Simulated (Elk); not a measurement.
**HfS2 (P-3m1): refractive index against wavelength**

The refractive index of HfS2 (P-3m1) along x below the direct gap (1.95 eV on the mesh) is read from one computed spectrum, n = √(Re ε). x, y and z are the Cartesian axes of the input cell.

Cell: a, b, c = 3.640, 3.640, 6.056 Å (primitive vectors), 3 atoms.

Method: Elk 11.2.3 (patched build), PBE, independent particles, k-mesh 10×10×5, Lorentzian half width 0.1 eV.

Launch of the response step: `OMP_NUM_THREADS=4 elk`. The run took 23 s, its band step included, on 4 threads of Arm Neoverse V2 (shared host).

| wavelength (nm) | photon energy E (eV) | n |
| --- | --- | --- |
| 3000 | 0.413 | 3.2462 |
| 2000 | 0.620 | 3.2773 |
| 1550 | 0.800 | 3.3170 |
| 1310 | 0.946 | 3.3597 |
| 1064 | 1.165 | ? |

In the single-oscillator model n² − 1 = E₀E_d/(E₀² − E²), so 1/(n² − 1) = E₀/E_d − E²/(E₀E_d) is linear in E².

Working, on the rows shown:

| x = E² (eV²) | y = 1/(n² − 1) |
| --- | --- |
| 0.170801 | 0.104846 |
| 0.384302 | 0.102662 |
| 0.639837 | 0.0999751 |
| 0.895757 | 0.0972046 |

Means: x̄ = 0.52267, ȳ = 0.10117. Σ(x − x̄)(y − ȳ) = -0.003119, Σ(x − x̄)² = 0.2959. Slope = -0.003119 / 0.2959 = -0.01054; intercept = ȳ − slope · x̄ = 0.10668. Turned back into n, the line misses the rows shown by at most 0.00058.

Q: Fill in the last column of the withheld row.

A: At x = 1.3578 the line gives y = 0.092367, that is 3.4389. The run gave 3.4459, so the extrapolation is off by 0.007, 3 % of the range in the table.

Refitted with all rows, the slope is -0.01086 and the intercept 0.10682. These give E₀ = √(intercept/−slope) = 3.14 eV and E_d = E₀/intercept = 29.4 eV; E₀ is 1.6 times the direct gap. The electronic limit at long wavelengths, without lattice vibrations, is n = √(1 + 1/intercept) = 3.219. Excitons are left out and so are local fields; PBE gaps are as a rule too small. The values come from a sum over the points of one k-mesh and carry its error, which grows as the direct gap shrinks. Spin-orbit coupling is left out.
